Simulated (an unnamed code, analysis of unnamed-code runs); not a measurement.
# Moving an added hole between O sites in Cr2TeO6 (P4_2/mnm)

Aim: the energy barrier that a trapped hole meets when it moves from one O atom to another one nearby in Cr2TeO6 (P4_2/mnm). The model is a cell of 72 host atoms.

Calculated with the unnamed code; plane-wave PAW DFT, PBEsol+U; relaxation of all atoms of a supercell at fixed charge in a uniform background; PAW set soft_1.

Report form: the programs' logs are mostly left out.

### 1. The starting structure

The cell holds 72 atoms: 16 Cr, 8 Te and 48 O. Its edges and angles: a = 11.139 Å, b = 11.139 Å, c = 9.120 Å, α = 65.8°, β = 65.8°, γ = 48.3°. It derives from Cr2TeO6 (space group P4_2/mnm). Nearest the centre at fractional (0.318, 0.764, 0.586): O46 at 1.37 Å, O30 at 1.37 Å, Te22 at 1.37 Å, O42 at 2.23 Å, Cr15 at 2.46 Å, O66 at 2.51 Å, Cr10 at 2.57 Å, O71 at 2.60 Å.

Hubbard terms: Cr d 4.0 eV, O p 7.0 eV. They were chosen, not fitted, to curb self-interaction in the shells named, the trial site's among them. The two sites are O30 and O46. The cell's shortest repeat is 9.1 Å. The host's moments were started antiferromagnetic in the unit cell, high spin.

### 2. The cell without the carrier

The neutral cell is relaxed first, from small random displacements, so that bond lengths and moments with the carrier can be set beside those of a relaxed cell without it.

neutral.relax/input.yaml reads:

```yaml
crystal:
  lattice:
    - [0.0, 6.44872092, 9.0824512]
    - [6.44871104, 0.0, 9.0824512]
    - [6.44871104, 6.44872092, 0.0]
  atoms:
    - { symbol: Cr, position: [0.417334, 0.417334, 0.082666], spin: 2.0 }
    - { symbol: Cr, position: [0.417334, 0.417334, 0.582666], spin: 2.0 }
    - { symbol: Cr, position: [0.917334, 0.917334, 0.082666], spin: 2.0 }
    - { symbol: Cr, position: [0.917334, 0.917334, 0.582666], spin: 2.0 }
    - { symbol: Cr, position: [0.082666, 0.582666, 0.417334], spin: 2.0 }
    - { symbol: Cr, position: [0.082666, 0.582666, 0.917334], spin: 2.0 }
    - { symbol: Cr, position: [0.582666, 0.082666, 0.417334], spin: 2.0 }
    - { symbol: Cr, position: [0.582666, 0.082666, 0.917334], spin: 2.0 }
[... 60 atom lines left out ...]
    - { symbol: O, position: [0.072002, 0.264391, 0.427998] }
    - { symbol: O, position: [0.072002, 0.264391, 0.927998] }
    - { symbol: O, position: [0.572002, 0.764391, 0.427998] }
    - { symbol: O, position: [0.572002, 0.764391, 0.927998] }
basis:
  ecutwfc: 420
  xc_grid: 2
hamiltonian:
  xc: pbesol
  hubbard:
    sites: [{ species: Cr, l: d, u_eff: 4.0 }, { species: O, l: p, u_eff: 7.0 }]
    projectors: ortho-atomic
  pseudopotentials: { kind: paw, paw: { folder: soft_1 }, xc_functional: pbe }
kpoints:
  mp_grid: { grid: [1, 1, 1] }
magnetization:
  spin_polarized: true
  initial_magnetization: 0
  spin_locking: { lock_magnetization: hard }
scf:
  occupations: { method: fermi_dirac, width: 0.01 }
  max_iter: 120
  lower_state_search: "off"
output:
  forces: true
relax:
  f_tol: 0.02
  max_steps: 70
  random_displacement: { amplitude: 0.04, seed: 5338 }
checkpoint:
  write: "../neutral.relax.run"
  compress: false
  write_wavefunctions: true
  write_every: 100000
```

Run with:

```bash
dft run input.yaml --threads 4 --pin off --max-ram 17899MiB --backend cpu --events-out ev --progress --plain --runs-dir out
```

The job ended after 93 s (4 threads of Arm Neoverse V1, shared host; peak memory 2.1 GiB).

The largest displacement from an ideal site is 0.041 Å.

### 3. The hole on the first site

The nearest neighbour or neighbours of the site start displaced and the site's starting moment is changed by the carrier's spin, since a carrier doesn't trap itself in the undistorted lattice.

A.relax/input.yaml reads:

```yaml
crystal:
  lattice:
    - [0.0, 6.44872092, 9.0824512]
    - [6.44871104, 0.0, 9.0824512]
    - [6.44871104, 6.44872092, 0.0]
  atoms:
    - { symbol: Cr, position: [0.417772, 0.417722, 0.082177], spin: 2.0 }
    - { symbol: Cr, position: [0.419488, 0.399266, 0.580467], spin: 2.0 }
    - { symbol: Cr, position: [0.917772, 0.917722, 0.082178], spin: 2.0 }
    - { symbol: Cr, position: [0.917771, 0.917722, 0.582181], spin: 2.0 }
    - { symbol: Cr, position: [0.082737, 0.582689, 0.417211], spin: 2.0 }
    - { symbol: Cr, position: [0.082737, 0.582688, 0.917211], spin: 2.0 }
    - { symbol: Cr, position: [0.582743, 0.082683, 0.417217], spin: 2.0 }
    - { symbol: Cr, position: [0.582737, 0.082688, 0.917208], spin: 2.0 }
[... 60 atom lines left out ...]
    - { symbol: O, position: [0.07533, 0.265771, 0.424622] }
    - { symbol: O, position: [0.075307, 0.265784, 0.924619] }
    - { symbol: O, position: [0.575325, 0.765773, 0.424627] }
    - { symbol: O, position: [0.575311, 0.76578, 0.924625] }
total_charge: 1
basis:
  ecutwfc: 420
  xc_grid: 2
hamiltonian:
  xc: pbesol
  hubbard:
    sites: [{ species: Cr, l: d, u_eff: 4.0 }, { species: O, l: p, u_eff: 7.0 }]
    projectors: ortho-atomic
  pseudopotentials: { kind: paw, paw: { folder: soft_1 }, xc_functional: pbe }
kpoints:
  mp_grid: { grid: [1, 1, 1] }
magnetization:
  spin_polarized: true
  initial_magnetization: 1
  spin_locking: { lock_magnetization: hard }
scf:
  occupations: { method: fermi_dirac, width: 0.01 }
  max_iter: 120
  lower_state_search: "off"
output:
  forces: true
relax:
  f_tol: 0.015
  max_steps: 70
  escape_saddle: false
checkpoint:
  write: "../A.relax.run"
  compress: false
  write_wavefunctions: true
  write_every: 100000
```

Run time: 2.3 min. Hardware: 4 threads; peak memory 2.1 GiB.

The steps of the relaxation:

| step | energy less that of the first step (eV) | largest force component (eV/Å) |
| --- | --- | --- |
| 1 | 0.0000 | 6.2200 |
| 2 | -0.8002 | 1.4513 |
| 3 | 0.1606 | 2.5253 |
| 4 | -0.9973 | 0.1649 |
| 5 | -1.0031 | 0.1537 |
| 6 | -1.0038 | 0.0169 |
| 7 | -1.0039 | 0.0060 |

Relaxation step 3 was tried and not accepted.

The atoms that moved most (Å):

| atom | dx | dy | dz | length |
| --- | --- | --- | --- | --- |
| Cr15 | 0.067 | 0.000 | -0.114 | 0.132 |
| Cr2 | 0.041 | 0.000 | 0.095 | 0.103 |
| O34 | 0.099 | 0.000 | -0.002 | 0.099 |
| O30 | -0.055 | 0.000 | 0.035 | 0.065 |
| Cr3 | 0.050 | 0.000 | -0.022 | 0.054 |
| Cr14 | 0.051 | 0.000 | 0.018 | 0.054 |
| O50 | -0.011 | -0.012 | 0.034 | 0.038 |
| O66 | -0.011 | 0.012 | 0.034 | 0.038 |

The moves above count from the input, in which the site's nearest neighbours were already displaced; the distances below compare with the cell without the carrier.

Distances from O30 without and with the hole:

| atom | without (Å) | with (Å) |
| --- | --- | --- |
| Te22 | 1.91 | 2.14 |
| Cr2 | 1.99 | 2.09 |
| Cr15 | 1.99 | 2.00 |
| O35 | 2.63 | 2.59 |

The largest changes of the moments are 0.80 μB on O30, 0.05 μB on Cr15 and -0.05 μB on Cr2. The largest part sits on the chosen site.

### 4. The hole on the second site

The same start is made on the second site, to get the end of the hop.

B.relax/input.yaml reads:

```yaml
crystal:
  lattice:
    - [0.0, 6.44872092, 9.0824512]
    - [6.44871104, 0.0, 9.0824512]
    - [6.44871104, 6.44872092, 0.0]
  atoms:
    - { symbol: Cr, position: [0.417772, 0.417722, 0.082177], spin: 2.0 }
    - { symbol: Cr, position: [0.417776, 0.417713, 0.582179], spin: 2.0 }
[... 12 atom lines left out ...]
    - { symbol: Cr, position: [0.582735, 0.582687, 0.417217], spin: -2.0 }
[... 6 atom lines left out ...]
    - { symbol: Te, position: [0.251838, 0.731774, 0.768118] }
[... 7 atom lines left out ...]
    - { symbol: O, position: [0.398148, 0.602303, 0.601793] }
[... 11 atom lines left out ...]
    - { symbol: O, position: [0.425199, 0.73462, 0.76525] }
[... 3 atom lines left out ...]
    - { symbol: O, position: [0.234688, 0.925132, 0.574763], spin: 1.0 }
[... 19 atom lines left out ...]
    - { symbol: O, position: [0.075323, 0.765771, 0.734126] }
[... 5 atom lines left out ...]
    - { symbol: O, position: [0.575311, 0.76578, 0.924625] }
total_charge: 1
basis:
  ecutwfc: 420
  xc_grid: 2
hamiltonian:
  xc: pbesol
  hubbard:
    sites: [{ species: Cr, l: d, u_eff: 4.0 }, { species: O, l: p, u_eff: 7.0 }]
    projectors: ortho-atomic
  pseudopotentials: { kind: paw, paw: { folder: soft_1 }, xc_functional: pbe }
kpoints:
  mp_grid: { grid: [1, 1, 1] }
magnetization:
  spin_polarized: true
  initial_magnetization: 1
  spin_locking: { lock_magnetization: hard }
scf:
  occupations: { method: fermi_dirac, width: 0.01 }
  max_iter: 120
  lower_state_search: "off"
output:
  forces: true
relax:
  f_tol: 0.015
  max_steps: 70
  escape_saddle: false
checkpoint:
  write: "../B.relax.run"
  compress: false
  write_wavefunctions: true
  write_every: 100000
```

It took 2.3 min on 4 threads; peak memory 2.1 GiB.

Distances from O46 without and with the hole:

| atom | without (Å) | with (Å) |
| --- | --- | --- |
| Te22 | 1.90 | 2.15 |
| Cr13 | 2.00 | 2.01 |
| Cr10 | 2.01 | 2.04 |
| O42 | 2.46 | 2.50 |

The largest changes of the moments are 0.78 μB on O46, 0.08 μB on Cr13 and 0.06 μB on Cr10. The largest part sits on the chosen site.

### 5. Points on the line between the two structures

All atoms move on the straight line between the two relaxed structures, 3.12 amu^1/2 Å long in mass-weighted terms. Each point starts from the state of the point before, once from either end, so that both localised states can be followed; the midpoint is also started with the carrier shared.

A.x0500/input.yaml reads:

```yaml
crystal:
  lattice:
    - [0.0, 6.44872092, 9.0824512]
    - [6.44871104, 0.0, 9.0824512]
    - [6.44871104, 6.44872092, 0.0]
  atoms:
    - { symbol: Cr, position: [0.419785, 0.414828, 0.084687], spin: 2.0 }
    - { symbol: Cr, position: [0.419465, 0.412717, 0.579929], spin: 2.0 }
[... 12 atom lines left out ...]
    - { symbol: Cr, position: [0.586898, 0.581121, 0.413157], spin: -2.0 }
[... 6 atom lines left out ...]
    - { symbol: Te, position: [0.245425, 0.749908, 0.763412] }
[... 7 atom lines left out ...]
    - { symbol: O, position: [0.399588, 0.603888, 0.598676], spin: 1.0 }
[... 11 atom lines left out ...]
    - { symbol: O, position: [0.422772, 0.734907, 0.764806] }
[... 3 atom lines left out ...]
    - { symbol: O, position: [0.233979, 0.928744, 0.57097] }
[... 19 atom lines left out ...]
    - { symbol: O, position: [0.078542, 0.764661, 0.734281] }
[... 5 atom lines left out ...]
    - { symbol: O, position: [0.575494, 0.765438, 0.92443] }
total_charge: 1
basis:
  ecutwfc: 420
  xc_grid: 2
hamiltonian:
  xc: pbesol
  hubbard:
    sites: [{ species: Cr, l: d, u_eff: 4.0 }, { species: O, l: p, u_eff: 7.0 }]
    projectors: ortho-atomic
  pseudopotentials: { kind: paw, paw: { folder: soft_1 }, xc_functional: pbe }
kpoints:
  mp_grid: { grid: [1, 1, 1] }
magnetization:
  spin_polarized: true
  initial_magnetization: 1
  spin_locking: { lock_magnetization: hard }
scf:
  occupations: { method: fermi_dirac, width: 0.01 }
  max_iter: 120
  lower_state_search: "off"
output:
  forces: true
  eigenvalues: true
  eigenstates: { localisation: true }
  write_density: true
  write_potential: true
  volumetric_format: npy
checkpoint:
  read: "../A.x0375.run"
  write: "../A.x0500.run"
  compress: false
  write_wavefunctions: true
  write_every: 100000
```

Run time: 35 s. Hardware: 4 threads; peak memory 2 GiB; 2.3 min of CPU time.

States next to the filling edge at the first k-point, on the run's own zero (eigenstates.tsv). The participation number counts the atoms that a state is spread over, of 72; bands count from 0.

| spin | band | energy (eV) | occupation | participation | largest share on | share |
| --- | --- | --- | --- | --- | --- | --- |
| down | 313 | 8.115 | 1.00 | 9.8 | Cr16 | 0.23 |
| down | 314 | 8.159 | 1.00 | 8.4 | Cr11 | 0.27 |
| down | 315 | 8.207 | 1.00 | 10.8 | Cr10 | 0.21 |
| down | 316 | 8.219 | 1.00 | 7.0 | Cr14 | 0.32 |
| down | 317 | 8.273 | 1.00 | 8.0 | Cr13 | 0.28 |
| down | 318 | 8.330 | 1.00 | 4.8 | Cr13 | 0.42 |
| down | 319 | 10.168 | 0.00 | 1.7 | O30 | 0.77 |
| down | 320 | 11.319 | 0.00 | 6.3 | Cr15 | 0.37 |
| down | 321 | 11.613 | 0.00 | 4.5 | Cr15 | 0.45 |
| down | 322 | 11.640 | 0.00 | 13.6 | Cr11 | 0.17 |
| down | 323 | 11.714 | 0.00 | 11.2 | Cr16 | 0.21 |
| up | 314 | 8.020 | 1.00 | 9.0 | Cr6 | 0.27 |
| up | 315 | 8.111 | 1.00 | 8.6 | Cr7 | 0.26 |
| up | 316 | 8.122 | 1.00 | 13.0 | Cr5 | 0.16 |
| up | 317 | 8.149 | 1.00 | 10.6 | Cr7 | 0.20 |
| up | 318 | 8.165 | 1.00 | 10.4 | Cr5 | 0.18 |
| up | 319 | 8.181 | 1.00 | 9.0 | Cr3 | 0.23 |
| up | 320 | 11.338 | 0.00 | 9.9 | Cr2 | 0.27 |
| up | 321 | 11.564 | 0.00 | 10.7 | Cr6 | 0.25 |
| up | 322 | 11.663 | 0.00 | 6.2 | Cr2 | 0.36 |
| up | 323 | 11.667 | 0.00 | 7.8 | Cr2 | 0.31 |
| up | 324 | 11.935 | 0.00 | 3.8 | Cr6 | 0.49 |

Under PBEsol+U (4, 7 eV) at the zone centre alone, the highest filled state is spin down, spread over 5 of 72 atoms, and the lowest empty one, 1.84 eV above it, is spin down, spread over 2 of 72 atoms.

Spin density in the ac plane at fractional y = 0.764, through the centre, with atoms of Te and O within 0.45 Å of it.

Ten even steps from '_' (-8.75 × 1e-2 e/Å³) to '@' (8.50 × 1e-2 e/Å³), each cell a mean:
```
++++++++++++++++++++++========++##%%**++++++++++++++++++++++++
++++++++++++++++++++++==========**@@%%++++++++++++++++++++++++
++++++++++++++++++++++++========++****++====++++++++++++++++++
++++++++++++++++========++++======++++++======++++++++++++++++
========++++++++========++**++======++++====++++++++++++++++++
==::::--==++++++====++++##@@**========++====++++++++++++++++++
==::..--==++++========++%%%%**========++====++++++++++++++++++
**++====++++++========++++++====--============++++++++==++++**
##**++++++++++++======++======--::--====++==++++++++==----++**
####**++++++++++++++========----::--====++++++++++++++--__::++
******++++++++++++++++++========----====++++++++++++++**--..==
++++++++++++++++++++++++========++++++==++++++++++++++++==--==
++++++++++++++++++++++========++##%%**++++++++++++++++++++++++
++++++++++++++++++++++==========**@@%%++++++++++++++++++++++++
++++++++++++++++++++++==========++****++====++++++++++++++++++
++++++++++++++++==========++======++++++======++++++++++++++++
========++++++++==========++++======++++====++++++++++++++++++
==....--++++++++++==++++%%%%**++======++====++++++++++++++++++
==::..==++++++++++==++++%%%%**========++====++++++++++++++++++
**======++++++++======++++++====--============++++++++==++++**
##**++++++++++++======++====----::--====++==++++++++==----++**
####**++++++++++++====++====----::--====++++++++++++++--__::++
******++++++++++++++++++========--======++++++++++++++**--..==
++++++++++++++++++++++==========++++++==++++++++++++++++==--==
```
Columns run along a (11.1 Å), rows up along c (9.1 Å). Atoms in or near the plane, at fractional coordinates: Te at (0.75, 0.25), Te at (0.75, 0.75), Te at (0.25, 0.25), Te at (0.25, 0.76), O at (0.43, 0.27), O at (0.42, 0.76), O at (0.93, 0.07), O at (0.93, 0.57), O at (0.08, 0.23), O at (0.08, 0.73), O at (0.58, 0.42), O at (0.58, 0.92).

Electrostatic potential energy in the ac plane at fractional y = 0.764, through the centre, with atoms of Te and O within 0.45 Å of it. With pseudopotentials it is smooth inside the atoms' cores, unlike the true potential.

Ten even steps from '0' (-27 eV) to '9' (17 eV), each cell a mean:
```
9999999999999998302699999999999
9999888899999999300288999999999
9998754578999999720066678999999
9888510126877899985541125899999
8435405732621389998721431589999
6100316981410049999731994178999
8200231561352148999861586058999
8732473100477678999985121057899
8888887645688988899998643453588
8899999888889998899999987750038
9999999999999999899999999972016
9999999999999999768999999997437
9999999999999998302699999999999
9999988999999999300288999999999
9998876789999999720066678999999
9988621147877899985541126899999
7446503423621389998721431589999
6101415971420049999731894178999
8200332882252138999861596058999
9732572120277678999985121057899
8988987533578988899998632453588
8899999887889998899999987750038
9999999999999999999999999972016
9999999999999999768999999997337
```
Columns run along a (11.1 Å; values clipped at the 3rd and 97th percentile), rows up along c (9.1 Å). Atoms in or near the plane, at fractional coordinates: Te at (0.75, 0.25), Te at (0.75, 0.75), Te at (0.25, 0.25), Te at (0.25, 0.76), O at (0.43, 0.27), O at (0.42, 0.76), O at (0.93, 0.07), O at (0.93, 0.57), O at (0.08, 0.23), O at (0.08, 0.73), O at (0.58, 0.42), O at (0.58, 0.92).

(Continued in part 2 of 2.)

[Logs are printed without paths, hosts, clocks, repeated set-up lines and the standing remarks that a program may print on its own settings, such as how far it seeks lower states.]

[Hosts, paths, dates, database ids (printed as entryN), source tags and the programs' standing remarks are cut or masked in the printed files.]
